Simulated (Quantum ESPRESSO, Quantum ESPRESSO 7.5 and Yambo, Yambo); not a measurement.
# Quasiparticle gap of Cu2O (Cuprite) in Yambo

How does a plane-wave GW calculation on Cu2O (Cuprite) run from the first input to the gap?

Method: LDA and many-body steps on it, plane waves, in Quantum ESPRESSO 7.5 and Yambo 5.3.0.

This is a report of a sequence of runs, with most program output left out.

The database entry behind the starting cell differs from later determinations by our own check (0.1 to 0.3 % short, probably kX units), so it need not match the best structure at ambient conditions.

In doubt: a PseudoDojo file used here is known to give poor structures and forces, which bears on pressures, cells, forces and phonons.

### 1. Set-up

Symmetry: Pn-3m, No. 224, cubic system. Conventional cell: a = 4.260 Å, b = 4.260 Å, c = 4.260 Å, α = 90.00°, β = 90.00°, γ = 90.00°. Cu has 2 O at 1.84 Å nearest. Nearest to O lie 4 Cu at 1.84 Å. Farther neighbours and most contacts between anions are not listed.

The cell and positions come from the Crystallography Open Database and are kept as given unless a step says otherwise.

### 2. Ground state

This step: Quantum ESPRESSO 7.5; DFT, LDA, plane waves, norm-conserving pseudopotentials.

The ground-state density comes first.

The input, pw.in:

```
&control
  calculation = 'scf'
  prefix = 'x'
  outdir = 'o'
  pseudo_dir = 'pseudo'
/
&system
  ibrav = 0
  nat = 6
  ntyp = 2
  ecutwfc = 76.0
  nbnd = 51
  force_symmorphic = .true.
/
&electrons
  conv_thr = 1e-10
  electron_maxstep = 80
  mixing_beta = 0.5
/
ATOMIC_SPECIES
  Cu 63.546 Cu.upf
  O 15.999 O.upf
CELL_PARAMETERS angstrom
  4.2600000000 0.0000000000 0.0000000000
  0.0000000000 4.2600000000 0.0000000000
  0.0000000000 0.0000000000 4.2600000000
ATOMIC_POSITIONS crystal
  Cu 0.2500000000 0.2500000000 0.2500000000
  Cu 0.2500000000 0.7500000000 0.7500000000
  Cu 0.7500000000 0.7500000000 0.2500000000
  Cu 0.7500000000 0.2500000000 0.7500000000
  O 0.0000000000 0.0000000000 0.0000000000
  O 0.5000000000 0.5000000000 0.5000000000
K_POINTS automatic
  6 6 6 0 0 0
```

Run with:

```sh
OMP_NUM_THREADS=1 mpirun -n 4 pw.x -nk 4 -in pw.in > pw.out
```

Wall time 28 s (4 MPI ranks of Arm Neoverse V1, shared host); peak memory 0.45 GiB.

Numbers from this step:

| Quantity | Value |
| --- | --- |
| total energy | -21517.7143 eV |
| gap | 0.5079 eV |
| k of the valence top | 0, 0, 0 |
| k of the conduction bottom | 0, 0, 0 |
| least direct gap | 0.5079 eV |

The gap is direct, at Γ.

### 3. Bands along the symmetry lines

The cheap functional maps the bands first; the places of the edges decide which points the dearer methods must see.

The input, pw.in:

```
&control
  calculation = 'bands'
  prefix = 'x'
  outdir = 'o'
  pseudo_dir = 'pseudo'
/
&system
  ibrav = 0
  nat = 6
  ntyp = 2
  ecutwfc = 76.0
  nbnd = 50
  force_symmorphic = .true.
/
&electrons
  conv_thr = 1e-9
  electron_maxstep = 80
  diago_full_acc = .true.
  diago_thr_init = 5e-6
/
ATOMIC_SPECIES
  Cu 63.546 Cu.upf
  O 15.999 O.upf
CELL_PARAMETERS angstrom
  4.2600000000 0.0000000000 0.0000000000
  0.0000000000 4.2600000000 0.0000000000
  0.0000000000 0.0000000000 4.2600000000
ATOMIC_POSITIONS crystal
  Cu 0.2500000000 0.2500000000 0.2500000000
  Cu 0.2500000000 0.7500000000 0.7500000000
  Cu 0.7500000000 0.7500000000 0.2500000000
  Cu 0.7500000000 0.2500000000 0.7500000000
  O 0.0000000000 0.0000000000 0.0000000000
  O 0.5000000000 0.5000000000 0.5000000000
K_POINTS crystal
  50
  0.00000000 0.00000000 0.00000000 1
  0.00000000 0.06250000 0.00000000 1
  0.00000000 0.12500000 0.00000000 1
  0.00000000 0.18750000 0.00000000 1
  0.00000000 0.25000000 0.00000000 1
  0.00000000 0.31250000 0.00000000 1
  0.00000000 0.37500000 0.00000000 1
  0.00000000 0.43750000 0.00000000 1
  0.00000000 0.50000000 0.00000000 1
  0.06250000 0.50000000 0.00000000 1
  0.12500000 0.50000000 0.00000000 1
  0.18750000 0.50000000 0.00000000 1
  0.25000000 0.50000000 0.00000000 1
  0.31250000 0.50000000 0.00000000 1
  0.37500000 0.50000000 0.00000000 1
  0.43750000 0.50000000 0.00000000 1
  0.50000000 0.50000000 0.00000000 1
  0.43750000 0.43750000 0.00000000 1
  0.37500000 0.37500000 0.00000000 1
  0.31250000 0.31250000 0.00000000 1
  0.25000000 0.25000000 0.00000000 1
  0.18750000 0.18750000 0.00000000 1
  0.12500000 0.12500000 0.00000000 1
  0.06250000 0.06250000 0.00000000 1
  0.00000000 0.00000000 0.00000000 1
  0.06250000 0.06250000 0.06250000 1
  0.12500000 0.12500000 0.12500000 1
  0.18750000 0.18750000 0.18750000 1
  0.25000000 0.25000000 0.25000000 1
  0.31250000 0.31250000 0.31250000 1
  0.37500000 0.37500000 0.37500000 1
  0.43750000 0.43750000 0.43750000 1
  0.50000000 0.50000000 0.50000000 1
  0.43750000 0.50000000 0.43750000 1
  0.37500000 0.50000000 0.37500000 1
  0.31250000 0.50000000 0.31250000 1
  0.25000000 0.50000000 0.25000000 1
  0.18750000 0.50000000 0.18750000 1
  0.12500000 0.50000000 0.12500000 1
  0.06250000 0.50000000 0.06250000 1
  0.00000000 0.50000000 0.00000000 1
  0.50000000 0.50000000 0.50000000 1
  0.50000000 0.50000000 0.43750000 1
  0.50000000 0.50000000 0.37500000 1
  0.50000000 0.50000000 0.31250000 1
  0.50000000 0.50000000 0.25000000 1
  0.50000000 0.50000000 0.18750000 1
  0.50000000 0.50000000 0.12500000 1
  0.50000000 0.50000000 0.06250000 1
  0.50000000 0.50000000 0.00000000 1
```

Run time: 14 s. Hardware: 4 MPI ranks; peak memory 0.31 GiB; 56 s of CPU time.

Numbers from this step:

* gap: 0.5079 eV
* k of the valence top: 0, 0, 0
* k of the conduction bottom: 0, 0, 0
* least direct gap: 0.5079 eV

The gap is 0.508 eV, as in the run before at this level.

Electronic bands along the path, in eV, zero at the top of the highest filled band:

```
    point  band 41  band 42  band 43  band 44  band 45  band 46  band 47  band 48
        Γ    -1.45     0.00     0.00     0.00     0.51     1.19     1.19     7.82
  halfway    -1.50    -1.36    -0.16    -0.16     1.03     2.13     2.56     6.96
        X    -1.17    -1.17    -0.42    -0.42     2.23     2.23     4.21     4.21
  halfway    -1.22    -1.22    -0.56    -0.56     2.21     2.21     3.87     3.87
        M    -1.19    -1.19    -0.67    -0.67     1.89     1.89     3.80     3.80
  halfway    -1.46    -1.21    -0.57    -0.30     1.44     2.51     3.13     5.35
        Γ    -1.45     0.00     0.00     0.00     0.51     1.19     1.19     7.82
  halfway    -1.47    -0.84    -0.84    -0.50     1.83     3.12     3.12     4.57
        R    -1.05    -0.54    -0.54    -0.54     2.40     2.40     2.40     4.81
  halfway    -1.23    -1.07    -0.73    -0.57     2.28     2.86     3.05     4.44
        X    -1.17    -1.17    -0.42    -0.42     2.23     2.23     4.21     4.21
jump to R    -1.05    -0.54    -0.54    -0.54     2.40     2.40     2.40     4.81
  halfway    -0.93    -0.93    -0.91    -0.58     1.74     3.25     3.25     3.45
        M    -1.19    -1.19    -0.67    -0.67     1.89     1.89     3.80     3.80
```

### 4. Empty states on the mesh, 4×4×4 mesh, 125 bands

The sums over transitions need many empty states on a uniform mesh; this step solves for them.

The input, pw.in:

```
&control
  calculation = 'nscf'
  prefix = 'x'
  outdir = 'o'
  pseudo_dir = 'pseudo'
/
&system
  ibrav = 0
  nat = 6
  ntyp = 2
  ecutwfc = 76.0
  nbnd = 125
  force_symmorphic = .true.
/
&electrons
  conv_thr = 1e-9
  electron_maxstep = 80
  diago_full_acc = .true.
  diago_thr_init = 5e-6
/
ATOMIC_SPECIES
  Cu 63.546 Cu.upf
  O 15.999 O.upf
CELL_PARAMETERS angstrom
  4.2600000000 0.0000000000 0.0000000000
  0.0000000000 4.2600000000 0.0000000000
  0.0000000000 0.0000000000 4.2600000000
ATOMIC_POSITIONS crystal
  Cu 0.2500000000 0.2500000000 0.2500000000
  Cu 0.2500000000 0.7500000000 0.7500000000
  Cu 0.7500000000 0.7500000000 0.2500000000
  Cu 0.7500000000 0.2500000000 0.7500000000
  O 0.0000000000 0.0000000000 0.0000000000
  O 0.5000000000 0.5000000000 0.5000000000
K_POINTS automatic
  4 4 4 0 0 0
```

Run time: 16 s. Hardware: 4 MPI ranks; peak memory 0.47 GiB.

Numbers from this step:

```
gap                                                           : 0.5079 eV
k of the valence top                                          : 0, 0, 0
k of the conduction bottom                                    : 0, 0, 0
least direct gap                                              : 0.5079 eV
k points computed                                             : 10
lowest point of the top converged band, above the valence top : 52.5594 eV
```

On this mesh the gap is 0.508 eV.

### 5. Conversion and set-up

This step: Yambo 5.3.0; conversion and set-up on LDA, plane waves, norm-conserving pseudopotentials.

The states are converted to the many-body program's format and the q mesh is built.

Run with:

```sh
(cd o/x.save; p2y > p2y.log; mv SAVE ../..); yambo > setup.log
```

### 6. Screening and self-energy, 4×4×4 mesh, 125 bands, screening to 95.2 eV

G0W0 replaces the xc potential by the self-energy, built once from these orbitals. Only a window of levels is corrected, while the sums run over the empty bands that the input names.

This step: G0W0 on LDA, plane waves, norm-conserving pseudopotentials.

The input, gw1.in:

```
HF_and_locXC
gw0
dyson
ppa
em1d
rim_cut
RandQpts= 1000000
RandGvec= 1 RL
EXXRLvcs= 76 Ry
VXCRLvcs= 304 Ry
Chimod= "HARTREE"
% BndsRnXp
 1 | 125 |
%
NGsBlkXp= 7 Ry
% LongDrXp
 1 | 1 | 1 |
%
% GbndRnge
 1 | 125 |
%
DysSolver= "n"
ExtendOut
PPAPntXp= 27.21138 eV
% QPkrange
 1 | 10 | 35 | 52 |
%
```

Run with:

```sh
OMP_NUM_THREADS=1 mpirun -n 4 yambo -F gw1.in -J gw1 -C gw1 > gw1.log
```

This step gave:

```
G0W0 gap on the mesh                         : 1.332 eV
starting gap on the mesh                     : 0.5079 eV
k of the valence top                         : 0, 0, 0
k of the conduction bottom                   : 0, 0, 0
least direct G0W0 gap on the computed points : 1.332 eV
Z at the valence top                         : 0.7336
Z at the conduction bottom                   : 0.7433
```

The gap on the mesh goes from 0.51 eV to 1.33 eV, a correction of +0.82 eV.

Limits: finite bands, cutoff and mesh; d shell near the gap, gap tends to lie low; coarse k mesh. v1 is the top filled band, c1 the lowest empty one. Levels before and after the correction, in eV, zero at the valence-band top of each column:

```
           conduction bottom  valence top
Kohn-Sham               0.51         0.00
     G0W0               1.33         0.00
```

```
             level  energy (eV)
Kohn-Sham     Γ v4       -1.455
Kohn-Sham  Γ v3-v1        0.000
Kohn-Sham     Γ c1        0.508
Kohn-Sham  Γ c2-c3        1.194
Kohn-Sham     Γ c4        7.818
     G0W0     Γ v4       -1.730
     G0W0  Γ v3-v1        0.000
     G0W0     Γ c1        1.332
     G0W0  Γ c2-c3        1.605
     G0W0     Γ c4        8.960
```

### 7. Where the time went

Times are wall times on the hardware named with each run, good to a factor of about two.

```
                          step    time  memory (GiB)
                  ground state    28 s          0.45
bands along the symmetry lines    14 s          0.31
      empty states on the mesh    16 s          0.47
```

### 8. Summary of results

* LDA gap: 0.51 eV, direct
* G0W0 gap on the mesh: 1.33 eV
* GW settings: 4×4×4 mesh, 125 bands, screening to 95.2 eV, Godby-Needs plasmon pole
* known limits: not at the basis limit; d shell near the gap, gap tends to lie low; coarse k mesh

In words: G0W0 moves the gap on the mesh from 0.51 eV to 1.33 eV (+0.82 eV), with Z of 0.73 and 0.74 at the edges. The dearest step here is «screening and self-energy». Bands and cutoff are finite, so the gap is not at the basis limit. The miss can reach some tenths of an eV and take either sign; the mesh is an error of its own. The 4×4×4 mesh is coarse for this cell, which bears on the long-range parts of exchange and screening. A d shell, filled or nearly so, lies near the gap. One-shot GW converges very slowly in bands there, not always from below, and on a semilocal start the gap tends to come out low; starts rich in exact exchange can overshoot instead.

[Paths, hosts, dates, memory and timing lines, banners, echoed tables and standing remarks are left out of the program output.]

[Logs are printed without paths, hosts, clocks, repeated set-up lines and the standing remarks that a program may print on its own settings, such as how far it seeks lower states.]

[Runs of the session that timed out or met a known fault of the program may be left out.]

[Hosts, paths, dates, database ids (printed as entryN), source tags and the programs' standing remarks are cut or masked in the printed files.]
